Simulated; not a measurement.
# Hf_Zn in ZnO (P6_3mc), charge 0, part 2 of 2

Aim: the structure, spin and electronic states of Hf_Zn in ZnO (P6_3mc) with charge 0. The model is a cell of 72 host atoms with 1 Zn taken out and 1 Hf put in.

Plane-wave PAW DFT, r2SCAN; relaxation and single points of a defect supercell.

So far: The starting structure; Relaxation, r2SCAN.

**3. Levels and charges at this geometry**

Level of this step: plane-wave PAW DFT, r2SCAN; single point of a neutral defect supercell on the structure relaxed with r2SCAN; PAW set soft_1.

Defect states can disperse in a cell of this size, so the energy is taken again at a 2×2×2 shifted mesh, on the relaxed structure. This run also reports how far each state near the gap is spread.

The sampling is now a 2×2×2 shifted mesh.

Contents of q0.point/input.yaml:

```yaml
crystal:
  checkpoint: "../q0.relax.run"
  host: checkpoint
basis:
  ecutwfc: 500
  xc_grid: 2
hamiltonian:
  xc: r2scan
  pseudopotentials: { kind: paw, paw: { folder: soft_1 } }
kpoints:
  mp_grid: { grid: [2, 2, 2], shift: [0.5, 0.5, 0.5] }
scf:
  occupations: { method: fermi_dirac, width: 0.01 }
  max_iter: 60
output:
  forces: true
  eigenvalues: true
  charged_corrections:
    epsilon: [5.3, 5.3, 5.34]
    static_epsilon: [10.07, 10.07, 10.93]
    defect_position: [0.444444, 0.555556, 0.500209]
  eigenstates: { localisation: true }
  populations: true
  band_densities: [{ bands: [v1, v1] }, { bands: [c1, c1] }]
  write_density: true
  write_potential: true
  volumetric_format: npy
checkpoint:
  read: "../q0.relax.run"
  write: "../q0.point.run"
  compress: false
  write_wavefunctions: false
  write_every: 100000
```

On the command line:

```console
$ dft run input.yaml --threads 4 --pin off --max-ram 15073MiB --backend cpu --events-out ev --progress --plain --runs-dir out
```

Numbers of over 12 decimals in the logs are rounded to 6 here.

Output:

```text
[...]
crystal.checkpoint: the structure is that of <dir>, a `relax` run, at its step 5: its result, under r2scan at a charge of 0 e; 72 atoms read, 0 with a starting moment; crystal.structure_sha256 for this input is
[...]
Crystal: 72 atoms, lattice volume = 850.248 Å³
Basis set: ecut = 500 eV, 21561 PW (Γ), exchange–correlation on 144×144×160 points (8 copies of the dense FFT grid, shifted against one another)
Bands: 403, of which v1, the nominal top of the filled ones, is band 331 counted from 1 (330 counted from 0)
Symmetry: 1 space group operations
[...]
k-points: 4 of 8 (time reversal used)
[...]
Stability of the state it starts from, as read at its close in the unpolarized treatment: not read negative (Ritz values of 1 − χ₀K, real part plus size of imaginary part, from 1.0 to 1.2, by its mixing steps under no symmetry)
[...]
SCF iter   7: F=-152628.190034 eV  HF=-152628.190034 eV  |F-HF|=2.95e-8  |Δ(HF+E_count)|=   3.61e-8  Δρ=2.79e-6  dr2=5.86e-8  dr2_τ=5.38e-9  ethr=1.51e-11  ⟨swp⟩=10.0  Hψ=12928  notcnv=0
SCF 1 converged in 7 iterations: F = -152628.190034 eV  dr2 = 5.86e-8
[...]
SCF converged after 7 iterations
Free energy (F): -152628.190034 eV
[...]
Internal energy: -152628.190034 eV  (E = F + TS)
E sigma→0 (E₀):  -152628.190034 eV
Fermi energy:    10.186161 eV
[...]
--- Forces (eV/Å), atoms counted from 1 ---
  atom   1  Zn    -0.00898852     0.00172449     0.00265491
  atom   2  Zn     0.00972136    -0.00882308     0.00483859
  [... 8 atoms left out ...]
  atom  11  O      0.00710573    -0.02330602     0.01656258
  [... 1 atom left out ...]
  atom  13  Zn    -0.00983606     0.00028616     0.01571682
  [... 16 atoms left out ...]
  atom  30  Zn     0.01650407     0.00054422     0.00905583
  [... 4 atoms left out ...]
  atom  35  O     -0.04924620     0.00009222    -0.00482092
  atom  36  O      0.01481772     0.00482355     0.01948706
  atom  37  Zn    -0.00352827     0.00563200     0.00731102
  atom  38  Hf     0.06633623     0.02160085    -0.00762811
  [... 1 atom left out ...]
  atom  40  O     -0.00447441     0.01039807    -0.03123976
  [... 2 atoms left out ...]
  atom  43  O     -0.00267396     0.00418821     0.02827259
  [... 1 atom left out ...]
  atom  45  Zn    -0.00688191    -0.00456827     0.01623666
  [... 27 atoms left out ...]
  max |Σ_I F_I| component: 9.69e-3 eV/Å
--- Band table (eV) ---
[...]
[... further k-points left out ...]
--- Löwdin populations: 72 sites ---
  site symbol       q [e]
     0     Zn     10.5402
     1     Zn     10.5442
  [... 8 atoms left out ...]
    10      O      7.0250
  [... 1 atom left out ...]
    12     Zn     10.5492
  [... 16 atoms left out ...]
    29     Zn     10.5470
  [... 4 atoms left out ...]
    34      O      7.0265
    35      O      7.3024
    36     Zn     10.5485
    37     Hf     24.7341
  [... 1 atom left out ...]
    39      O      7.0213
  [... 2 atoms left out ...]
    42      O      7.0246
  [... 1 atom left out ...]
    44     Zn     10.5496
  [... 27 atoms left out ...]
  spilling = 0.008813 (of n_electrons = 662.000000)
--- Band densities, each state counted as filled ---
  window                                       electrons  max residual (eV)  cut levels
  bands: [v1, v1]                               2.000000             2.0e-9           0
  bands: [c1, c1]                               2.000000             1.4e-4           0
```

Wall time 2.9 min (4 threads of Arm Neoverse V2, shared host); peak memory 7.5 GiB; 11 min of CPU time.

Under r2SCAN at a 2×2×2 shifted mesh the largest force component on this structure is 0.07 eV/Å.

States next to the filling edge at the first k-point, on the run's own zero (eigenstates.tsv). The participation number counts the atoms that a state is spread over, of 72; bands count from 0.

```tsv
spin	band	energy (eV)	occupation	participation	largest share on	share
both	325	6.842	2.00	47.2	O23	0.04
both	326	6.863	2.00	50.0	O31	0.04
both	327	6.874	2.00	49.3	O31	0.04
both	328	7.000	2.00	51.9	O20	0.03
both	329	7.096	2.00	44.6	O55	0.05
both	330	9.809	2.00	70.8	O3	0.02
both	331	10.672	0.00	57.9	Zn70	0.03
both	332	10.703	0.00	58.6	O19	0.03
both	333	10.969	0.00	69.9	O64	0.02
both	334	11.573	0.00	56.3	O8	0.03
both	335	11.632	0.00	58.8	O31	0.02
```

Under r2SCAN at the first k-point of a 2×2×2 shifted mesh, the highest filled state is spread over 71 of 72 atoms, and the lowest empty one, 0.86 eV above it, is spread over 58 of 72 atoms.

Löwdin populations of the atoms near the centre, and their excess over far atoms of the same element, which can also hold differences between inequivalent host sites (the log counts sites from 0):

```tsv
atom	distance from the centre (Å)	electrons	excess
Hf38	0.05	24.734	-
O40	1.92	7.021	-0.300
O35	1.98	7.026	-0.295
O43	1.98	7.025	-0.296
O11	1.98	7.025	-0.296
O36	3.10	7.302	-0.019
Zn37	3.30	10.549	0.003
Zn13	3.31	10.549	0.004
```

Smooth density of the highest filled band in the ac plane at fractional y = 0.556, through the centre, with atoms of Zn and O and Hf within 0.45 Å of it.

Values in units of 1e-2 Å⁻³, 13 rows by 16 columns, each cell a mean:
```
0.1 0.2 0.2 0.1 0.1 0.1 0.2 0.2 0.1 0.1 0.1 0.1 0.2 0.2 0.1 0.1
0.1 0.2 0.2 0.2 0.1 0.1 0.2 0.2 0.2 0.1 0.1 0.2 0.2 0.2 0.1 0.1
0.2 0.1 0.1 0.3 0.4 0.3 0.1 0.1 0.2 0.4 0.3 0.2 0.1 0.1 0.3 0.3
0.1 1.4 1.3 0.1 0.3 0.1 0.7 1.5 0.2 0.2 0.2 0.4 1.9 0.5 0.2 0.3
0.1 1.1 1.1 0.1 0.2 0.1 0.4 0.8 0.1 0.2 0.2 0.3 1.5 0.4 0.2 0.2
0.2 0.1 0.2 0.3 0.3 0.3 0.1 0.1 0.1 0.2 0.3 0.2 0.1 0.2 0.3 0.3
0.1 0.4 0.2 0.2 0.1 0.1 0.2 0.5 0.1 0.1 0.1 0.2 0.4 0.2 0.1 0.1
0.1 0.3 0.3 0.1 0.1 0.1 0.1 0.2 0.2 0.1 0.1 0.2 0.3 0.2 0.1 0.1
0.2 0.2 0.2 0.2 0.2 0.2 0.2 0.2 0.2 0.2 0.2 0.2 0.2 0.2 0.2 0.2
0.1 0.4 0.3 0.2 0.4 0.2 0.4 0.8 0.2 0.3 0.3 0.1 0.5 0.2 0.2 0.3
0.1 1.9 1.7 0.1 0.2 0.1 1.1 2.3 0.3 0.2 0.2 0.5 2.5 0.7 0.1 0.2
0.1 0.2 0.2 0.2 0.2 0.2 0.2 0.2 0.2 0.2 0.2 0.1 0.2 0.1 0.2 0.2
0.2 0.3 0.3 0.2 0.2 0.2 0.3 0.4 0.3 0.2 0.2 0.2 0.4 0.2 0.2 0.1
```
Columns run along a (9.7 Å), rows up along c (10.4 Å). Atoms in or near the plane, at fractional coordinates: Zn at (0.11, 0.00), O at (0.11, 0.19), Zn at (0.10, 0.50), O at (0.11, 0.69), Zn at (0.44, 0.01), O at (0.44, 0.20), Hf at (0.44, 0.50), O at (0.44, 0.68), Zn at (0.78, 0.00), O at (0.78, 0.19), Zn at (0.79, 0.50), O at (0.78, 0.69).

Smooth density of the lowest empty band in the ac plane at fractional y = 0.556, through the centre, with atoms of Zn and O and Hf within 0.45 Å of it.

Ten steps, logarithmic in the rise over the least value, from '_' (0.03 × 1e-2 Å⁻³) to '@' (4.19 × 1e-2 Å⁻³), each cell a mean:
```
....--==::--::....------::----..____::::--==::......__
..::--====--......::==++++==--______::------::::..____
..::--====--::::::--==++++==--::....::------::....____
..::::------====================--------::::..........
::......::--==++++====--::--====++==--::______..::::::
::::--==--..==++++--..----..::======::..====::..::::::
::--##@@##::::====::--%%%%**..--==--..++%%%%**::::::::
::==%%@@%%--::----..==%%@@##::::--::..**@@@@**--::::::
::--**##++..::----::::++**==::------..--**##==::::::::
::::::....::--====--::--------====--::..........::::::
::::::::--========--..--==----======----::::..::::::::
::..==++::==--------::++**==::------------++::..::....
..::--==::----::::::..++**--......::------==--::....__
..--======--::..::::--==++--..____..::----==--::....__
..----==----::::::--========--::..::::--------::..____
::::::::------================--------::::::::........
::........--==++++==----------======--::______..::::::
::::--==::..==++++--::++**==::==++==::..--==::..::::::
::==##@@##::--====::++@@@@##::--====..++%%%%**--::::::
::==##@@%%--::====::++@@@@##::--==--..**@@@@**--::::::
::--++##++..::====--::++**--::====--..--****==::::::::
::........::--====++==----========--::............::::
::::..::::========++++======++====------::....::......
::..--++----------====++**====--::::----====..........
```
Columns run along a (9.7 Å), rows up along c (10.4 Å). Atoms in or near the plane, at fractional coordinates: Zn at (0.11, 0.00), O at (0.11, 0.19), Zn at (0.10, 0.50), O at (0.11, 0.69), Zn at (0.44, 0.01), O at (0.44, 0.20), Hf at (0.44, 0.50), O at (0.44, 0.68), Zn at (0.78, 0.00), O at (0.78, 0.19), Zn at (0.79, 0.50), O at (0.78, 0.69).

Electrostatic potential energy in the ac plane at fractional y = 0.556, through the centre, with atoms of Zn and O and Hf within 0.45 Å of it. With pseudopotentials it is smooth inside the atoms' cores, unlike the true potential.

Values in eV, 13 rows by 16 columns, each cell a mean:
```
  0 -31 -27   4  11   8 -17 -28  -3  10  10  -9 -34 -18   8  11
 11   9   9  11  11  11  10  10  11  11  11  10   9  10  11  11
 10  11  11   9   5   8  11  11  10   6   7  10  11  11   8   6
  6 -20 -18   7   5   8  -9 -21   3   6   6  -2 -25  -6   6   4
  9 -14 -11  10  10   9 -10 -22   3  10  11   2 -18  -1  11  11
  2 -20 -13   7   9   3 -12 -16  -5   7  10   0 -21 -12   8  10
-12 -46 -38   2   8  -4 -22 -17 -18   5   9 -15 -46 -36   4  10
  7  -5  -1   9  10   5  -9 -13  -2   8  10   6  -6   0  10  11
 11  11  11  11  10   9   9   8   9  10  10  11  11  11  10  10
  9   0   2   8   3   8  -1  -9   6   5   5   7  -2   5   6   2
  5 -29 -24   8   7   9 -15 -29   1   8   8  -4 -33 -12   9   8
 10  -1   1  10  11  10   3  -2   8  11  11   8  -3   5  11  11
 -4 -40 -36   1  11   4 -33 -45 -14  10  10 -16 -43 -27   7  11
```
Columns run along a (9.7 Å; values clipped at the 3rd and 97th percentile), rows up along c (10.4 Å). Atoms in or near the plane, at fractional coordinates: Zn at (0.11, 0.00), O at (0.11, 0.19), Zn at (0.10, 0.50), O at (0.11, 0.69), Zn at (0.44, 0.01), O at (0.44, 0.20), Hf at (0.44, 0.50), O at (0.44, 0.68), Zn at (0.78, 0.00), O at (0.78, 0.19), Zn at (0.79, 0.50), O at (0.78, 0.69).

**4. Results**

- charge: 0
- total moment: none, the run has no spin polarisation
- energy gained in the first finished relaxation of this state as set up: 1.62 eV, from the randomly displaced start
- largest displacement from the ideal sites: 0.13 Å
- neighbours of Hf38: O 1.96, O 1.96, O 1.97, O 1.97, O 3.05, Zn 3.28, Zn 3.28, Zn 3.28, Zn 3.31, Zn 3.31, Zn 3.32, Zn 3.32, Zn 3.33, Zn 3.33 Å
- move of Hf38 off its site: 0.05 Å
- highest filled state at the first k-point: spread over 71 of 72 atoms
- lowest empty state at the first k-point: 0.86 eV above it, spread over 58 of 72 atoms

At charge 0 the cell relaxes by 1.62 eV from its start (a figure that depends in part on that start) in its first finished relaxation; after the last one (r2SCAN) atoms stand up to 0.13 Å from the ideal sites; at the first k-point the highest filled state is spread over 71 of 72 atoms and the lowest empty one lies 0.86 eV above it. The energy fell by 1.620 eV from the randomly displaced start; against the sites as typed, O36 ends farthest off, by 0.13 Å, once the mean shift is taken out. Keep in mind: r2SCAN makes the gap too small and tends to spread out bound carriers; spin–orbit coupling, which can matter with heavy atoms, is left out.

[Logs are printed without paths, hosts, clocks, repeated set-up lines and the standing remarks that a program may print on its own settings, such as how far it seeks lower states.]

[Hosts, paths, dates, database ids (printed as entryN), source tags and the programs' standing remarks are cut or masked in the printed files.]

[A defect's name tells the site on which it was built; relaxed atoms can leave that site.]

[For some hosts the program warned that the k-mesh of the response run may be too coarse for force constants and the static dielectric constant; such warnings are not shown here.]
